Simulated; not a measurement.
**Second-order optical response of BAs**

How strongly does BAs double the frequency of light?

Program: an electronic-structure code. Level of theory: DFT, PBE, plane-wave PAW, default files, scalar-relativistic, independent-particle optical response without local fields. Results are calculated unless marked as measured.

### 1. The starting structure

It takes space group F-43m (No. 216, cubic). Conventional cell: a = 4.777 Å, b = 4.777 Å, c = 4.777 Å, α = 90.00°, β = 90.00°, γ = 90.00°. Nearest to As lie 4 B at 2.07 Å. B has 4 As at 2.07 Å nearest. Farther neighbours are not listed.

### 2. Ground state and bands

First the ground state: is it a metal or has it a gap?

This step: DFT, PBE, plane-wave PAW, default files, scalar-relativistic, ground state.

Input file input.yaml:

```yaml
crystal:
  lattice:
    - [0.0, 2.3885, 2.3885]
    - [2.3885, 0.0, 2.3885]
    - [2.3885, 2.3885, 0.0]
  atoms:
    - { symbol: As, position: [0.75, 0.75, 0.75] }
    - { symbol: B, position: [0.0, 0.0, 0.0] }
kpoints:
  mp_grid: { grid: [8, 8, 8] }
  band_path:
    path:
      - [[0.0, 0.0, 0.0], [0.5, 0.0, 0.5], [0.5, 0.25, 0.75], [0.375, 0.375, 0.75], [0.0, 0.0, 0.0], [0.5, 0.5, 0.5], [0.625, 0.25, 0.625], [0.5, 0.25, 0.75], [0.5, 0.5, 0.5], [0.375, 0.375, 0.75]]
      - [[0.625, 0.25, 0.625], [0.5, 0.0, 0.5]]
    npoints: 6
scf:
  occupations: { method: fermi_dirac, width: 0.05 }
  n_extra_bands: 6
hamiltonian:
  xc: pbe
  pseudopotentials: { kind: paw }
output:
  forces: true
  stress: true
  populations: true
  write_bands: true
  write_density: true
  write_potential: true
  elf: true
  volumetric_format: npy
```

On the command line:

```bash
dft run input.yaml --threads 4 --pin off --max-ram 8192MiB --backend cpu --events-out ev --progress --plain --runs-dir out
```

Numbers of over 12 decimals in the logs are rounded to 6 here.

Output:

```text
[...]
Crystal: 2 atoms, lattice volume = 27.252 Å³
Basis set: ecut = 420 eV, 531 PW (Γ), exchange–correlation on 48×48×48 points (8 copies of the dense FFT grid, shifted against one another)
Bands: 15, of which v1, the nominal top of the filled ones, is band 9 counted from 1 (8 counted from 0)
[...]
Space group: F-43m (ITA 216), of the structure as read, at distance tolerance 3.0e-5 Å
k-points: 29 of 512 (time reversal used)
[...]
preconditioner: auto → none  [insulator: Δε(μ)=1.198 eV  Ē_g=14.631 eV  σ=0.050 eV  W_gap=1.00  n_scr=8 (ndim 8)  ℏωp=20.1 eV  f_vac=0.001  D(μ)=0.00/eV (n_scr^D=0)  ε∞_Penn≈2.9]
[...]
SCF 1 converged in 6 iterations: F = -5012.098095 eV  dr2 = 3.02e-8
[...]
SCF converged after 6 iterations
Free energy (F): -5012.098095 eV
[...]
Fermi energy:    11.707808 eV
[...]
```

Run time: 6.6 s. Hardware: 4 threads of Intel Xeon Platinum 8488C (Sapphire Rapids), shared host; peak memory 0.45 GiB; 3.5 s of CPU time.

Numbers from this step:

| Property | Result |
| --- | --- |
| free energy | -5012.0981 eV |
| Fermi energy | 11.71 eV |
| gap by band count | 1.197 eV |
| electrons | 18 |
| symmetry operations | 24 |
| pressure | 2.770 GPa |
| volume | 27.25 Å³ |
| gap on the path | 1.191 eV |
| least direct gap on the path | 3.281 eV |

There is a gap, 1.19 eV on the path. The cell is left with a pressure of 2.8 GPa, as it stands unrelaxed at this level.

### 3. Spectrum

With the density converged, the vertical transitions are summed over the zone.

This step: DFT, PBE, plane-wave PAW, default files, scalar-relativistic, independent-particle optical response without local fields.

input.yaml, the sections that differ from step 2:

```yaml
kpoints:
  mp_grid: { grid: [8, 8, 8] }
scf:
  occupations: { method: fixed }
output:
  optics:
    e_range: [0, 20]
    de: 0.05
    sigma: 0.15
    nscf_kmesh: { grid: [10, 10, 10] }
    bands: { spectra_wanted_up_to: 20 }
# crystal, hamiltonian: as in step 2
```

Output:

```text
[...]
Crystal: 2 atoms, lattice volume = 27.252 Å³
Basis set: ecut = 420 eV, 531 PW (Γ)
Bands: 13, of which v1, the nominal top of the filled ones, is band 9 counted from 1 (8 counted from 0)
Symmetry: 24 space group operations
[...]
k-points: 29 of 512 (time reversal used)
[...]
SCF iter   1: F=—  HF=-5012.098032 eV  |F-HF|=—  |Δ(HF+E_count)|=         —  Δρ=8.04e-4  dr2=1.04e-4  ethr=1.77e-3  ⟨swp⟩=4.3  Hψ=1883  notcnv=0  defer=37
[...]
SCF iter   8: F=-5012.098094 eV  HF=-5012.098094 eV  |F-HF|=7.28e-12  |Δ(HF+E_count)|=  4.73e-11  Δρ=1.08e-7  dr2=4.25e-12  ethr=1.00e-12  ⟨swp⟩=4.1  Hψ=1405  notcnv=0
SCF 1 converged in 8 iterations: F = -5012.098094 eV  dr2 = 4.25e-12
[...]
NSCF: frozen V_eff on 47 k-points
[...]
output.optics: what the bands over the 25 summed would add to eps1, eps2 and the energy-loss function is held between a lower and an upper bound (6 Lanczos steps). eps1, eps2 and their loss function (loss_summed_bands) are given on every row as the summed bands alone make them. Along an axis, on a row where the two bounds hold the loss function to about 1 % of the greater of itself and 0.5 % of |1/eps|, its cell (loss_completed) is given, with the completed eps1 and eps2 that it is formed of (a cell that is left empty reads nan in the table and null in the record). The two bounds hold it so along every axis on all 401 rows up to 20.000 eV. [rest of the remark cut]
SCF converged after 8 iterations
Free energy (F): -5012.098094 eV
[...]
Internal energy: -5012.098094 eV  (E = F + TS)
E sigma→0 (E₀):  -5012.098094 eV
Fermi energy:    11.126702 eV
[...]
--- Band table (eV; the first three rows and the last of 29) ---
  k-point 0: bands = [... 5 lower, -4.2770, 11.1267, 11.1267, 11.1267, 14.4073, 14.4073, 14.4073, 15.8003]
  k-point 1: bands = [... 5 lower, -4.0209, 9.1629, 10.6890, 10.6890, 14.5218, 14.9846, 14.9846, 17.0810]
  k-point 2: bands = [... 5 lower, -3.2753, 6.1921, 9.9790, 9.9790, 14.1913, 15.7861, 15.7861, 19.0311]
  k-point 28: bands = [... 5 lower, 0.0641, 3.0745, 5.6456, 5.9402, 16.3925, 17.0683, 17.9428, 18.1741]
```

Run time: 3.6 s. Hardware: 4 threads; peak memory 0.65 GiB; 13 s of CPU time.

Numbers from this step:

- electronic dielectric constant ε∞, mean over x, y and z (by symmetry where fewer were run): 10.10
- absorption onset, first axis (α over 10⁴ cm⁻¹, or the direct gap if that lies higher): 3.281 eV
- main peak of Im epsilon, first axis: 5.594 eV
- photocurrent from vertical transitions in a film 500 nm thick on a perfect mirror (two passes), AM1.5G, no front reflection, all carriers collected: 0.8652 mA/cm²
- least direct gap on the mesh: 3.281 eV
- bands summed: 25
- spectra valid up to: 30.83 eV
- program's estimate of the k-sum error in Im epsilon: 0.2 %
- electrons in the f-sum: 8.543

The Im ε, any direction has structure finer than the step of the table below, so its rows give means over 1 eV, whole bins alone (the curve runs from 0 to 20 eV). Peaks (eV: height): 5.6: 43.2.

The Im ε, any direction by photon energy; means over each step:

```
photon energy (eV)  Im ε, any direction
                 2                    0
                 3                0.666
                 4                 8.86
                 5                 20.1
                 6                 24.3
                 7                 11.8
                 8                 6.10
                 9                 3.49
                10                 2.22
                11                 1.76
                12                 1.36
                13                 1.15
                14                0.886
                15                0.731
                16                0.546
                17                0.488
                18                0.414
                19                0.383
```

### 4. Second-order susceptibility

The static χ(2) follows from first-order wave functions by the 2n+1 theorem, local fields included.

This step: DFT, PBE, plane-wave PAW, default files, scalar-relativistic, static second-order response by perturbation theory.

input.yaml, the sections that differ from step 3:

```yaml
dielectric:
  raman: true
# crystal, kpoints, scf, hamiltonian: as in step 3
# output: removed
```

Output:

```text
[...]
Crystal: 2 atoms, lattice volume = 27.252 Å³
Basis set: ecut = 420 eV, 531 PW (Γ), exchange–correlation on 48×48×48 points (8 copies of the dense FFT grid, shifted against one another)
Bands: 13, of which v1, the nominal top of the filled ones, is band 9 counted from 1 (8 counted from 0)
[...]
k-points: 95 of 512 (irreducible under 4 space group operations, time reversal used)
[...]
SCF 1 converged in 7 iterations: F = -5012.098095 eV  dr2 = 8.04e-11
[...]
DFPT response loops at Γ: preconditioner auto → none (the input reference at scf.mixing.eps_inf says where Resta's filter doesn't serve); β = 0.50; Broyden in place of MSR1
[...]
Bands: 10, of which v1, the nominal top of the filled ones, is band 9 counted from 1 (8 counted from 0)
k-points: 110
[...]
SCF 1 converged in 5 iterations: F = -5012.099700 eV  dr2 = 7.04e-11
[...]
SCF converged after 7 iterations
Free energy (F): -5012.098095 eV
[...]
Fermi energy:    11.126702 eV
[...]
ε∞ (high-frequency dielectric tensor):
[...]
solved inside a basis spanned on kpoints, on 10×10×10 k-points transformed towards the longest dipole: ε∞ is read to err by 3.2e-2, Z* by 1.5e-2 e (field_mesh: kpoints solves on kpoints); Z* is corrected for what the basis lacks
[...]
```

Wall time 40 s (4 threads); peak memory 0.97 GiB; 2.4 min of CPU time.

Numbers from this step:

| Quantity | Value |
| --- | --- |
| largest chi(2) component at low energy | 34.53 pm/V |

Static second-order susceptibility; symmetry ties some of these components together. Chi2, by row:

```
component  χ(2) (pm/V)  d (pm/V)
      xyz        34.53     17.27
```

### 5. What came out

| Quantity | Value |
| --- | --- |
| gap on the path | 1.19 eV |
| least direct gap on the path | 3.28 eV |
| electronic dielectric constant ε∞, mean over x, y and z (by symmetry where fewer were run) (independent particles) | 10.1 |
| absorption onset, first axis (α over 10⁴ cm⁻¹, or the direct gap if that lies higher) | 3.28 eV |
| main peak of Im epsilon, first axis | 5.59 eV |
| photocurrent from vertical transitions in a film 500 nm thick on a perfect mirror (two passes), AM1.5G, no front reflection, all carriers collected | 0.865 mA/cm² |
| largest chi(2) component at low energy (second-order susceptibility) | 34.5 pm/V |

**Reading.** The largest component at low energy is 34.5 pm/V. In the base spectrum excitons and phonon-assisted transitions are missing, and so are local fields; PBE gaps are as a rule too small, which pulls the onset down and ε∞ up. In the base run ε includes the program's bounded estimate of what the bands above those summed add.

[Logs are printed without paths, hosts, clocks, repeated set-up lines and the standing remarks that a program may print on its own settings, such as how far it seeks lower states.]

[Hosts, paths, dates, database ids (printed as entryN), source tags and the programs' standing remarks are cut or masked in the printed files.]
